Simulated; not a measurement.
## MnPt: parallel and opposed starts

Wanted: the moments of MnPt and the energy of each order that was tried.

Program: an electronic-structure code. Level of theory: PBE; plane-wave spin-polarised DFT, collinear, default PAW files, self-consistent single point. Results are calculated unless marked as measured.

Report form: the programs' logs are mostly left out.

In doubt: couplings from runs with rigid moments are approximate, which bears on exchange couplings and what follows from them.

### 1. The structure

Symmetry: P4/mmm, No. 123, tetragonal system. The conventional cell has a = 2.830 Å, b = 2.830 Å, c = 3.660 Å, α = 90.00°, β = 90.00°, γ = 90.00°. Nearest to Mn lie 8 Pt at 2.71 Å and 4 Mn at 2.83 Å. Nearest to Pt lie 8 Mn at 2.71 Å and 4 Pt at 2.83 Å. Farther neighbours are not listed.

### 2. Run 1 (ferro +)

The density is converged from the given moments; the state reached depends on that start.

All moments start parallel, the simplest order.

Input file input.yaml:

```yaml
crystal:
  lattice:
    - [2.83, 0.0, 0.0]
    - [0.0, 2.83, 0.0]
    - [0.0, 0.0, 3.66]
  atoms:
    - { symbol: Mn, position: [0.0, 0.0, 0.0], spin: 3.5 }
    - { symbol: Pt, position: [0.5, 0.5, 0.5] }
magnetization:
  spin_polarized: true
kpoints:
  mp_grid: { grid: [14, 14, 10] }
hamiltonian:
  xc: pbe
scf:
  occupations: { method: fermi_dirac, width: 0.15 }
  lower_state_search: "off"
checkpoint:
  write: ground.run
  compress: false
  write_wavefunctions: false
  write_every: 100000
```

Run with:

```sh
$ dft run input.yaml --threads 2 --pin off --max-ram 5120MiB --backend cpu --events-out ev --progress --plain --runs-dir out
```

The job ended after 12 s (2 threads of Arm Neoverse V1, shared host; peak memory 0.45 GiB).

Site moment by atom:

| atom | site moment (μB) |
| --- | --- |
| Mn1 | 3.67 |
| Pt2 | 0.34 |

The run ends ferromagnetic, with moments up to 3.67 μB.

### 3. Run 2 (antiferro q=(0,1/2,1/2) +−)

Wavevectors q are in fractions of the reciprocal vectors of the first cell as typed.

Now an order with opposed moments, at the same cutoff and smearing.

The cell is doubled to 4 atoms to hold this order.

input.yaml, the sections that differ from step 2:

```yaml
crystal:
  lattice:
    - [2.83, 0.0, 0.0]
    - [0.0, 5.66, 0.0]
    - [0.0, 2.83, 3.66]
  atoms:
    - { symbol: Mn, position: [0.0, 0.0, 0.0], spin: 3.5 }
    - { symbol: Mn, position: [0.0, 0.5, 0.0], spin: -3.5 }
    - { symbol: Pt, position: [0.5, 0.0, 0.5] }
    - { symbol: Pt, position: [0.5, 0.5, 0.5] }
kpoints:
  mp_grid: { grid: [13, 10, 10] }
# magnetization, hamiltonian, scf, checkpoint: as in step 2
```

Wall time 24 s (2 threads); peak memory 0.82 GiB.

Site moment by atom:

| atom | site moment (μB) |
| --- | --- |
| Mn1 | 3.63 |
| Mn2 | -3.63 |
| Pt3 | 0.00 |
| Pt4 | 0.00 |

The run ends antiferromagnetic, with moments up to 3.63 μB, 25.0 meV an atom below the first run in free energy.

### 4. Order 3, typed as antiferro q=(0,1/2,0) +−

This order needs a doubled cell of 4 atoms.

This run holds the same structure in another cell (c 4.626 → 3.660 Å, α 52.3 → 90.0°).

input.yaml, the sections that differ from step 3:

```yaml
crystal:
  lattice:
    - [2.83, 0.0, 0.0]
    - [0.0, 5.66, 0.0]
    - [0.0, 0.0, 3.66]
  atoms:
    - { symbol: Mn, position: [0.0, 0.0, 0.0], spin: 3.5 }
    - { symbol: Mn, position: [0.0, 0.5, 0.0], spin: -3.5 }
    - { symbol: Pt, position: [0.5, 0.25, 0.5] }
    - { symbol: Pt, position: [0.5, 0.75, 0.5] }
kpoints:
  mp_grid: { grid: [14, 7, 10] }
# magnetization, hamiltonian, scf, checkpoint: as in step 3
```

Run time: 19 s. Hardware: 2 threads; peak memory 0.76 GiB.

Site moment by atom:

| atom | site moment (μB) |
| --- | --- |
| Mn1 | 3.66 |
| Mn2 | -3.66 |
| Pt3 | 0.00 |
| Pt4 | 0.00 |

The run ends antiferromagnetic, with moments up to 3.66 μB, 103 meV an atom below the first run in free energy.

### 5. Run 4 (antiferro q=(1/2,1/2,1/2) +−)

The cell is doubled to 4 atoms to hold this order.

This run holds the same structure in another cell (a 2.830 → 5.660 Å, b 5.660 → 4.002 Å, c 3.660 → 4.626 Å, α 90.0 → 64.4°, β 90.0 → 52.3°, γ 90.0 → 45.0°).

input.yaml, the sections that differ from step 4:

```yaml
crystal:
  lattice:
    - [5.66, 0.0, 0.0]
    - [2.83, 2.83, 0.0]
    - [2.83, 0.0, 3.66]
  atoms:
    - { symbol: Mn, position: [0.0, 0.0, 0.0], spin: 3.5 }
    - { symbol: Mn, position: [0.5, 0.0, 0.0], spin: -3.5 }
    - { symbol: Pt, position: [0.75, 0.5, 0.5] }
    - { symbol: Pt, position: [0.25, 0.5, 0.5] }
kpoints:
  mp_grid: { grid: [13, 13, 13] }
# magnetization, hamiltonian, scf, checkpoint: as in step 4
```

Wall time 20 s (2 threads); peak memory 0.78 GiB; 38 s of CPU time.

The run ends antiferromagnetic, with moments up to 3.62 μB, 124 meV an atom below the first run in free energy.

### 6. Run 5 (antiferro q=(0,0,1/2) +−)

The cell is doubled to 4 atoms to hold this order.

This run holds the same structure in another cell (a 5.660 → 2.830 Å, b 4.002 → 2.830 Å, c 4.626 → 7.320 Å, α 64.4 → 90.0°, β 52.3 → 90.0°, γ 45.0 → 90.0°).

input.yaml, the sections that differ from step 5:

```yaml
crystal:
  lattice:
    - [2.83, 0.0, 0.0]
    - [0.0, 2.83, 0.0]
    - [0.0, 0.0, 7.32]
  atoms:
    - { symbol: Mn, position: [0.0, 0.0, 0.0], spin: 3.5 }
    - { symbol: Mn, position: [0.0, 0.0, 0.5], spin: -3.5 }
    - { symbol: Pt, position: [0.5, 0.5, 0.25] }
    - { symbol: Pt, position: [0.5, 0.5, 0.75] }
kpoints:
  mp_grid: { grid: [14, 14, 5] }
# magnetization, hamiltonian, scf, checkpoint: as in step 5
```

Run time: 11 s. Hardware: 2 threads; peak memory 0.57 GiB.

The run ends antiferromagnetic, with moments up to 3.69 μB, 31.4 meV an atom below the first run in free energy.

### 7. Run 6 (antiferro q=(1/2,1/2,0) +−)

The cell is doubled to 4 atoms to hold this order.

This run holds the same structure in another cell (a 2.830 → 5.660 Å, b 2.830 → 4.002 Å, c 7.320 → 3.660 Å, γ 90.0 → 45.0°).

input.yaml, the sections that differ from step 6:

```yaml
crystal:
  lattice:
    - [5.66, 0.0, 0.0]
    - [2.83, 2.83, 0.0]
    - [0.0, 0.0, 3.66]
  atoms:
    - { symbol: Mn, position: [0.0, 0.0, 0.0], spin: 3.5 }
    - { symbol: Mn, position: [0.5, 0.0, 0.0], spin: -3.5 }
    - { symbol: Pt, position: [0.0, 0.5, 0.5] }
    - { symbol: Pt, position: [0.5, 0.5, 0.5] }
kpoints:
  mp_grid: { grid: [7, 14, 10] }
# magnetization, hamiltonian, scf, checkpoint: as in step 6
```

Run time: 13 s. Hardware: 2 threads; peak memory 0.6 GiB.

The run ends antiferromagnetic, with moments up to 3.68 μB, 156 meV an atom below the first run in free energy.

### 8. Ranking

Lowest of the starts tried; no proof of the ground state. Ranking, by row:

| typed order | final state | order kept | energy over the lowest (meV an atom) | energy (meV a magnetic atom) | largest moment (μB) | net moment (μB a cell) | atoms |
| --- | --- | --- | --- | --- | --- | --- | --- |
| antiferro q=(1/2,1/2,0) +- | antiferromagnetic | yes | 0 | 0 | 3.683 | 0 | 4 |
| antiferro q=(1/2,1/2,1/2) +- | antiferromagnetic | yes | 31.32 | 62.65 | 3.617 | 0 | 4 |
| antiferro q=(0,1/2,0) +- | antiferromagnetic | yes | 52.52 | 105 | 3.662 | 0 | 4 |
| antiferro q=(0,0,1/2) +- | antiferromagnetic | yes | 124.4 | 248.9 | 3.693 | 0 | 4 |
| antiferro q=(0,1/2,1/2) +- | antiferromagnetic | yes | 130.9 | 261.7 | 3.635 | 0 | 4 |
| ferro + | ferromagnetic | yes | 155.8 | 311.6 | 3.67 | 4.092 | 2 |

### 9. Check by the couplings

Couplings from a run on the lowest state (rigid moments), the nearest shells, then any above a tenth of the largest J:

| pair | distance (Å) | mean J (meV) | range within the shell (meV) |
| --- | --- | --- | --- |
| Mn–Mn | 2.83 | -24.2 | 0 |
| Mn–Mn | 3.66 | 12.6 | 0 |
| Mn–Mn | 4.00 | 2.54 | 0 |
| Mn–Mn | 4.63 | -3.74 | 0 |
| Mn–Mn | 5.42 | -6.63 | 0 |
| Mn–Mn | 5.66 | 3.13 | 0 |
| Mn–Mn | 6.33 | 0.0278 | 0 |
| Mn–Mn | 6.74 | 0.613 | 0 |

With E = −Σ J e·e over ordered pairs, summed pair by pair out to 11.21 Å, the orders cost (meV a magnetic atom):

| typed order | self-consistent | from the couplings |
| --- | --- | --- |
| antiferro q=(1/2,1/2,0) +- | 0.0 | 0.0 |
| antiferro q=(1/2,1/2,1/2) +- | 62.6 | 34.1 |
| antiferro q=(0,1/2,0) +- | 105.0 | 53.7 |
| antiferro q=(0,0,1/2) +- | 248.9 | 156.9 |
| antiferro q=(0,1/2,1/2) +- | 261.7 | 217.6 |
| ferro + | 311.6 | 268.0 |

### 10. Results

```json
{"lowest state found": "antiferromagnetic (typed antiferro q=(1/2,1/2,0) +−)", "largest site moment in that state": "3.68 μB", "net moment a cell in that state": "0 μB", "next state": "antiferromagnetic, 62.6 meV a magnetic atom higher"}
```

In words: Of the runs that finished, the antiferromagnetic state from the start «antiferro q=(1/2,1/2,0) +−» lies lowest, with moments up to 3.68 μB, 63 meV a magnetic atom below the next, another antiferromagnetic state. The moments on Mn change by no more than 3 % between the orders, so they keep their size. The couplings rank the orders as the self-consistent runs do; the largest miss is 92.0 meV, on an order at 249 meV. These are free energies at a smearing of 0.15 eV; extrapolated to zero width the step to the next state is 80.2 meV a magnetic atom.

**Limits.** The k meshes of the cells are not all equivalent, which blurs small differences. Only free energies at a smearing of 0.15 eV are compared; with states at the Fermi level the differences shift at zero width. Only 6 distinct collinear end states were compared; further patterns, canted and longer-period orders are not in the ranking. The cell is a database entry; whether it is the phase that this substance takes at low temperature was not checked, so the results belong to this structure alone. The program's own search for lower states was off in the run that this rests on.

[Logs and program files are shortened in this print: banners, set-up blocks, solver, clock and traceback lines can be left out without a mark of their own.]

[Logs are printed without paths, hosts, clocks, repeated set-up lines and the standing remarks that a program may print on its own settings, such as how far it seeks lower states.]

[Hosts, paths, dates, database ids (printed as entryN), source tags and the programs' standing remarks are cut or masked in the printed files.]

[Where a cell is said to come from a database of computed structures, the database is the Materials Project.]
